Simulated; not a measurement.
In doubt: one-shot GW on d or f shells is unsure (in some of the runs), so the values of those runs are not to be relied on.

System: Si3NiP4 (I-42m).

The structure is tetragonal, space group I-42m (No. 121). Conventional cell: a = 5.160 Å, b = 5.160 Å, c = 10.350 Å, α = 90.00°, β = 90.00°, γ = 90.00°. Si has 4 P at 2.24 Å nearest. Nearest to Si lie 4 P at 2.28 Å. Ni has 4 P at 2.16 Å nearest. Nearest to P lie 1 Ni at 2.16 Å and 3 Si at 2.24 to 2.28 Å. Farther neighbours are not listed.

```xyz
8
Lattice="-2.5799 2.5799 5.1750 2.5799 -2.5799 5.1750 2.5799 2.5799 -5.1750" Properties=species:S:1:pos:R:3 pbc="T T T"
Si    0.0000    0.0000    5.1750
Si    2.5799    0.0000    2.5875
Si    0.0000    2.5799    2.5875
Ni    0.0000    0.0000    0.0000
P    -1.3271    1.3271    3.9475
P     1.3271    1.3271    6.4025
P     1.3271   -1.3271    3.9475
P     1.2528    1.2528    1.2275
```

The cell and positions come from the Crystallography Open Database and are kept as given unless a step says otherwise. PAW set soft_2, made with PBE.

Gaps computed with an electronic-structure code without a self-energy: LDA 0.29 eV, HSE06 0.93 eV and PBE0 1.59 eV.

Q: Estimate the G0W0@LDA gap with 4×4×4 mesh, 1091 empty bands, screening to 230 eV, default PAW files.

About 0.49 eV: on its mesh the run moves the gap from 0.29 eV by +0.20 eV. Among the scalar-relativistic levels given, LDA is nearest (−0.20 eV). Bands and cutoff are finite, so the gap is not at the basis limit. The miss can reach some tenths of an eV and take either sign; the mesh is an error of its own. The 4×4×4 mesh is coarse for this cell (its supercell is 25 Å along the shortest edge). The RPA ε∞ on it, from the LDA start, is 18.86 and 20.52; such meshes misread the long-range screening, most where the gap is narrow. The runs have no spin polarisation. For a closed low-spin shell that is the natural state; where a d or f shell is open it is a constraint, and the gap is then not the crystal's own. With d states at the gap, one-shot GW leans hard on its start.

Wall times in the study that this comes from, which may hold more runs than are used here (Si3NiP4, 8 atoms, cutoff 420 eV), all on 1 × NVIDIA H100 80GB HBM3 (shared by up to 6 runs) with 3 threads of AMD EPYC 7R13 (Zen 3), shared host:

| run | level | k-mesh | empty bands | screening cutoff | frequencies | wall time |
| --- | --- | --- | --- | --- | --- | --- |
| SCF and bands | LDA | 6×6×6 | – | – | – | 8.3 s |
| G0W0 | LDA | 4×4×4 | 1091 | 230 eV | contour deformation | 3.1 min |
| SCF and bands | HSE06 | 4×4×4 | – | – | – | 32 s |
| SCF and bands | PBE0 | 4×4×4 | – | – | – | 32 s |

[Paths, hosts, dates, memory and timing lines, banners, echoed tables and standing remarks are left out of the program output.]

[Logs are printed without paths, hosts, clocks, repeated set-up lines and the standing remarks that a program may print on its own settings, such as how far it seeks lower states.]

[Runs of the session that timed out or met a known fault of the program may be left out.]

[Cells called generated may have been cut or substituted from an entry of the Crystallography Open Database or the Materials Project.]

[Hosts, paths, dates, database ids (printed as entryN), source tags and the programs' standing remarks are cut or masked in the printed files.]
